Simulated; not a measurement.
# SnO2 (P4_2/mnm): La_Sn, q = +1, part 2 of 2

Aim: the structure, spin and electronic states of La_Sn in SnO2 (P4_2/mnm) with charge +1. The model is a cell of 72 host atoms with 1 Sn taken out and 1 La put in.

Plane-wave PAW DFT, r2SCAN; relaxation and single points of a defect supercell at fixed charge in a uniform background.

So far: The starting structure; Relaxing the atoms, r2SCAN.

**3. Single point**

Level of this step: plane-wave PAW DFT, r2SCAN; single point of a charged defect supercell on the structure relaxed with r2SCAN; PAW set soft_1.

Defect states can disperse in a cell of this size, so the energy is taken again at a 2×2×2 shifted mesh, on the relaxed structure. This run also reports how far each state near the gap is spread, and the spin density at the nuclei.

The sampling is now a 2×2×2 shifted mesh.

qp1_M2.point/input.yaml reads:

```yaml
crystal:
  checkpoint: "../qp1_M2.relax.run"
  host: checkpoint
total_charge: 1
basis:
  ecutwfc: 500
  xc_grid: 2
hamiltonian:
  xc: r2scan
  pseudopotentials: { kind: paw, paw: { folder: soft_1 } }
kpoints:
  mp_grid: { grid: [2, 2, 2], shift: [0.5, 0.5, 0.5] }
magnetization:
  spin_polarized: true
  initial_magnetization: 2
  spin_locking: { lock_magnetization: hard }
scf:
  occupations: { method: fermi_dirac, width: 0.01 }
  max_iter: 100
output:
  forces: true
  eigenvalues: true
  charged_corrections:
    epsilon: [4.6, 4.6, 4.91]
    static_epsilon: [13.48, 13.48, 10.42]
    defect_position: [0.5, 0.5, 0.666667]
  eigenstates: { localisation: true }
  populations: true
  efg: {}
checkpoint:
  read: "../qp1_M2.relax.run"
  write: "../qp1_M2.point.run"
  compress: false
  write_wavefunctions: false
  write_every: 100000
```

Started as:

```bash
dft run input.yaml --threads 4 --pin off --max-ram 15073MiB --backend cpu --events-out ev --progress --plain --runs-dir out
```

Numbers of over 12 decimals in the logs are rounded to 6 here.

The log of the run:

```text
[...]
crystal.checkpoint: the structure is that of <dir>, a `relax` run, at its step 9: its result, under r2scan at a charge of 1 e; 72 atoms read, 0 with a starting moment; crystal.structure_sha256 for this input is
La: projections on atomic orbitals take those of the free atom [Kr 4d10] 4f0 5s2 5p6 5d1 6s2, of charge +0.00 (hamiltonian.pseudopotentials.projection_atoms); the dataset's partial waves leave at most 1.9e-5 of an orbital's norm unspanned inside its sphere
Sn, La: output.efg is read without spin–orbit coupling, which moves field gradients at and beside such atoms by some per cent and up to a factor of two; PAW files take it under magnetization.noncollinear and magnetization.spin_orbit
[...]
Crystal: 72 atoms, lattice volume = 869.415 Å³
Basis set: ecut = 500 eV, 22119 PW (Γ), exchange–correlation on 144×144×144 points (8 copies of the dense FFT grid, shifted against one another)
Bands: 383, of which v1, the nominal top of the filled ones, is band 310 counted from 1 (309 counted from 0)
Symmetry: 1 space group operations
[...]
k-points: 4 of 8 (time reversal used)
[...]
Stability of the state it starts from, as read at its close in the collinear treatment: not read, because the mixer in use, unlike msr1, does not test its closes by its own steps (another_mixer); its run was given moments
Starting moments: Σ|m| = 2 μB on 72 of 72 sites; this step starts from the density that it was given
[...]
SCF iter  10: F=-172466.432371 eV  HF=-172466.432371 eV  |F-HF|=1.10e-8  |Δ(HF+E_count)|=   6.24e-8  Δρ=1.07e-6 (↑1.01e-6 ↓1.07e-6)  dr2=2.60e-8  dr2_τ=3.46e-10  dr2_m=2.22e-10  M=2.000 μB ∫|m|=2.317 μB  ethr=1.61e-11  ⟨swp⟩=5.9  Hψ=9619  notcnv=0
SCF 1 converged in 10 iterations: F = -172466.432371 eV  dr2 = 2.60e-8
[...]
this state was not tested for a lower state beside it, because the mixer in use, unlike msr1, does not test its closes by its own steps (another_mixer; see scf.mixing.algorithm and scf.lower_state_search)
SCF converged after 10 iterations
Magnetization: 2.0000 μB (311.0000 up, 309.0000 down)
Absolute magnetization: 2.3180 μB (∫|ρ↑−ρ↓|, with the PAW one-centre terms)
[...]
Per-site moments (μB) at R_I (Å): [(-0.000849323, 0.846300), (-0.000386883, 0.842429), (0.025630, 0.849401), [... 69 left out ...]
Free energy (F): -172466.432371 eV
[...]
Internal energy: -172466.432343 eV  (E = F + TS)
E sigma→0 (E₀):  -172466.432357 eV
Entropy (-TS):   -0.000028 eV (-0.000 meV/atom)
Fermi energy:    8.860857 (↑ 10.435367, ↓ 8.836973) eV
[...]
--- Forces (eV/Å), atoms counted from 1 ---
  atom   1  Sn    -0.00535201    -0.01777519    -0.00623267
  atom   2  Sn     0.00941107     0.00898252     0.00084698
  [... 15 atoms left out ...]
  atom  18  O      0.00205268    -0.01322313     0.01235624
  [... 9 atoms left out ...]
  atom  28  O      0.02159858     0.02101471    -0.00755386
  [... 5 atoms left out ...]
  atom  34  O     -0.01937299    -0.02491837     0.00721748
  [... 1 atom left out ...]
  atom  36  O     -0.00712911     0.00318694    -0.00699571
  [... 8 atoms left out ...]
  atom  45  O      0.02271124    -0.02039236    -0.00199865
  [... 5 atoms left out ...]
  atom  51  O      0.02070821    -0.01729483    -0.00280907
  [... 4 atoms left out ...]
  atom  56  Sn    -0.01762763     0.01734552    -0.00854292
  [... 5 atoms left out ...]
  atom  62  Sn    -0.01652711     0.01875645     0.02097754
  [... 5 atoms left out ...]
  atom  68  La    -0.02001175     0.01988649    -0.00518497
  [... 2 atoms left out ...]
  atom  71  O      0.01901793    -0.00725273    -0.00828469
  [... 1 atom left out ...]
  max |Σ_I F_I| component: 2.80e-3 eV/Å
--- PAW observables at the nuclei: V_zz in 10²¹ V/m², potentials from the cell's mean, atoms counted from 1 ---
  [... 34 lines on atoms farther from the defect left out ...]
  atom  18  O  V_zz =    +8.057184   η = 0.5232   by run symmetry: allowed
            electrostatic potential = -627.756710 V   contact ρ = 2156.059932 e/Å³   contact ρ_s (e/Å³): all electrons +0.023225, valence +0.080025
  [... 18 lines on atoms farther from the defect left out ...]
  atom  28  O  V_zz =    -8.634027   η = 0.6495   by run symmetry: allowed
[...]
atom  34  O  V_zz =    -8.619710   η = 0.6561   by run symmetry: allowed
[...]
atom  36  O  V_zz =    -8.369147   η = 0.0313   by run symmetry: allowed
[...]
atom  45  O  V_zz =    -7.576250   η = 0.9658   by run symmetry: allowed
[...]
atom  51  O  V_zz =    -7.582635   η = 0.9660   by run symmetry: allowed
[...]
atom  56  Sn V_zz =    +4.560605   η = 0.7238   by run symmetry: allowed
[...]
atom  62  Sn V_zz =    +4.555434   η = 0.7269   by run symmetry: allowed
[...]
atom  68  La V_zz =   -22.456351   η = 0.9132   by run symmetry: allowed
[...]
atom  71  O  V_zz =    +8.059535   η = 0.5226   by run symmetry: allowed
[...]
F Makov-Payne    = n/a  (the rows are of the electrons' constant alone; dft place-levels tells what screens the charge)
[...]
--- Band table (eV; the first three rows and the last of 8) ---
[...]
[... further k-points left out ...]
--- Löwdin populations: 72 sites ---
  site symbol       q [e]    m [muB]
     0     Sn     12.1309    -0.0048
     1     Sn     12.1217    -0.0030
  [... 15 atoms left out ...]
    17      O      6.7506     0.0363
  [... 9 atoms left out ...]
    27      O      6.6612     0.2574
  [... 5 atoms left out ...]
    33      O      6.6617     0.2561
  [... 1 atom left out ...]
    35      O      6.8424     0.0063
  [... 8 atoms left out ...]
    44      O      6.7405     0.1526
  [... 5 atoms left out ...]
    50      O      6.7407     0.1524
  [... 4 atoms left out ...]
    55     Sn     12.1140    -0.0128
  [... 5 atoms left out ...]
    61     Sn     12.1141    -0.0128
  [... 5 atoms left out ...]
    67     La     10.1168     0.0352
  [... 2 atoms left out ...]
    70      O      6.7506     0.0362
  [... 1 atom left out ...]
  spilling = 0.004886 (of n_electrons = 620.000000)
```

Run time: 7.4 min. Hardware: 4 threads of Arm Neoverse V1, shared host; peak memory 8.1 GiB.

Reading the cycles: dr2 is the Hartree energy of the density residual (eV), the measure of convergence; HF is the Harris–Foulkes estimate of the energy, which meets the free energy F at convergence.

Under r2SCAN at a 2×2×2 shifted mesh the largest force component on this structure is 0.05 eV/Å.

From eigenstates.tsv, first k-point; energies on the run's zero. The participation number counts the atoms that a state is spread over, of 72; bands count from 0.

| spin | band | energy (eV) | occupation | participation | largest share on | share |
| --- | --- | --- | --- | --- | --- | --- |
| down | 303 | 8.520 | 1.00 | 35.1 | O21 | 0.05 |
| down | 304 | 8.526 | 1.00 | 26.5 | O51 | 0.10 |
| down | 305 | 8.561 | 1.00 | 34.5 | O21 | 0.05 |
| down | 306 | 8.606 | 1.00 | 27.1 | O6 | 0.07 |
| down | 307 | 8.669 | 1.00 | 17.3 | O45 | 0.13 |
| down | 308 | 8.753 | 1.00 | 13.0 | O18 | 0.17 |
| down | 309 | 8.930 | 0.00 | 9.3 | O34 | 0.20 |
| down | 310 | 8.952 | 0.00 | 43.0 | O51 | 0.04 |
| down | 311 | 12.106 | 0.00 | 68.0 | Sn19 | 0.02 |
| down | 312 | 13.488 | 0.00 | 46.9 | Sn32 | 0.04 |
| down | 313 | 13.739 | 0.00 | 54.0 | Sn13 | 0.04 |
| up | 305 | 8.408 | 1.00 | 34.2 | O59 | 0.06 |
| up | 306 | 8.457 | 1.00 | 29.9 | O24 | 0.06 |
| up | 307 | 8.488 | 1.00 | 32.3 | O6 | 0.07 |
| up | 308 | 8.508 | 1.00 | 19.8 | O71 | 0.11 |
| up | 309 | 8.677 | 1.00 | 9.0 | O18 | 0.22 |
| up | 310 | 8.799 | 1.00 | 46.1 | O45 | 0.03 |
| up | 311 | 12.071 | 0.00 | 67.9 | Sn19 | 0.02 |
| up | 312 | 13.450 | 0.00 | 47.0 | Sn32 | 0.04 |
| up | 313 | 13.705 | 0.00 | 54.3 | Sn13 | 0.04 |
| up | 314 | 13.784 | 0.00 | 56.1 | Sn67 | 0.04 |
| up | 315 | 14.190 | 0.00 | 56.9 | Sn25 | 0.04 |

Under r2SCAN at the first k-point of a 2×2×2 shifted mesh, the highest filled state is spin up, spread over 46 of 72 atoms, and the lowest empty one, 0.13 eV above it, is spin down, spread over 9 of 72 atoms.

Löwdin populations of the atoms near the centre, and their excess over far atoms of the same element, which can also hold differences between inequivalent host sites (the log counts sites from 0):

| atom | distance from the centre (Å) | electrons | excess |
| --- | --- | --- | --- |
| La68 | 0.35 | 10.117 | - |
| O45 | 2.15 | 6.741 | -0.107 |
| O51 | 2.16 | 6.741 | -0.107 |
| O71 | 2.23 | 6.751 | -0.097 |
| O18 | 2.24 | 6.751 | -0.097 |
| O28 | 2.44 | 6.661 | -0.187 |
| O34 | 2.44 | 6.662 | -0.186 |
| Sn62 | 3.25 | 12.114 | -0.012 |

The largest moments in the atoms' spheres: O28 0.23, O34 0.23, O45 0.13, O51 0.13, O29 0.08, O24 0.08 μB.

Isotropic hyperfine couplings from the contact spin densities (Fermi contact term with core polarisation, no dipolar part), the largest:

| atom | isotope | distance from the centre (Å) | contact spin density (e/Å³) | A (MHz) |
| --- | --- | --- | --- | --- |
| Sn62 | 119Sn | 3.25 | -0.717 | 89.0 |
| Sn56 | 119Sn | 3.26 | -0.716 | 88.9 |
| Sn25 | 119Sn | 3.84 | -0.705 | 87.6 |
| Sn31 | 119Sn | 3.84 | -0.703 | 87.3 |
| Sn43 | 119Sn | 3.71 | -0.519 | 64.4 |
| Sn49 | 119Sn | 3.72 | -0.518 | 64.4 |
| Sn19 | 119Sn | 5.85 | -0.478 | 59.3 |
| Sn26 | 119Sn | 5.73 | -0.347 | 43.1 |
| Sn38 | 119Sn | 5.73 | -0.346 | 42.9 |
| Sn20 | 119Sn | 5.73 | -0.328 | 40.7 |

From the caveats of place-levels on the r2SCAN run of this state at a 2×2×2 shifted mesh, each cut to its opening words:

- charge +1 (2 μB): it parts from the run at its places by a charge that spreads by about 3.6 Å along one vector (1.7 Å or more is wide), by its potential at epsilon [4.6, 4.6, [...]
- charge +1 (2 μB): a band-filling correction moves a carrier to the host's band edge, which changes its energy by -0.181 eV
- charge +1 (2 μB): its displacements don't fall off away from the defect: farther atoms stand 0.032 Å off the host's places
- charge +1 (2 μB): flagged: stability check not made

**4. Outcome**

```json
{"charge": "+1", "total moment": "2.00 μB, locked in the input", "energy gained in the first finished relaxation of this state as set up": "4.50 eV, from the randomly displaced start", "largest displacement from the ideal sites": "0.39 Å", "neighbours of La68": "O 2.24, O 2.24, O 2.28, O 2.28, O 2.39, O 2.39 Å", "move of La68 off its site": "0.35 Å", "highest filled state at the first k-point": "spin up, spread over 46 of 72 atoms", "lowest empty state at the first k-point": "0.13 eV above it, spin down, spread over 9 of 72 atoms", "largest moment in an atom's sphere": "0.23 μB on O28; 1 other comes within a tenth of that"}
```

What this shows: At charge +1 the cell relaxes by 4.50 eV from its start (a figure that depends in part on that start) in its first finished relaxation; after the last one (r2SCAN) atoms stand up to 0.39 Å from the ideal sites; at the first k-point the highest filled state is spread over 46 of 72 atoms and the lowest empty one lies 0.13 eV above it. place-levels (r2SCAN) holds charge +1 at 2 μB (lowest) and 0 μB (0.03 eV over the lowest), and puts (+1/0) at -0.02 eV (with band filling) above the valence top, with a gap of 1.80 eV. The energy fell by 4.499 eV from the randomly displaced start; against the sites as typed, O28 ends farthest off, by 0.39 Å, once the mean shift is taken out. Against a neutral run at the same places, place-levels reads the difference in charge as wide (3.61 Å where it is widest against the cell, wide from 1.66 Å); the carrier so read can be that of either run. Under r2SCAN at a 2×2×2 shifted mesh, the place-levels run that reads this state adds a band-filling term of -0.18 eV, which it does where it finds carriers beyond a band edge of the host. Under r2SCAN the spin or a carrier reads as spread out; as far as it is, those hyperfine couplings shrink as the cell grows and aren't those of a centre alone. What this leaves open: r2SCAN makes the gap too small and tends to spread out bound carriers; spin–orbit coupling, which can matter with heavy atoms, is left out.

[Logs are printed without paths, hosts, clocks, repeated set-up lines and the standing remarks that a program may print on its own settings, such as how far it seeks lower states.]

[Hosts, paths, dates, database ids (printed as entryN), source tags and the programs' standing remarks are cut or masked in the printed files.]

[A defect's name tells the site on which it was built; relaxed atoms can leave that site.]

[For some hosts the program warned that the k-mesh of the response run may be too coarse for force constants and the static dielectric constant; such warnings are not shown here.]
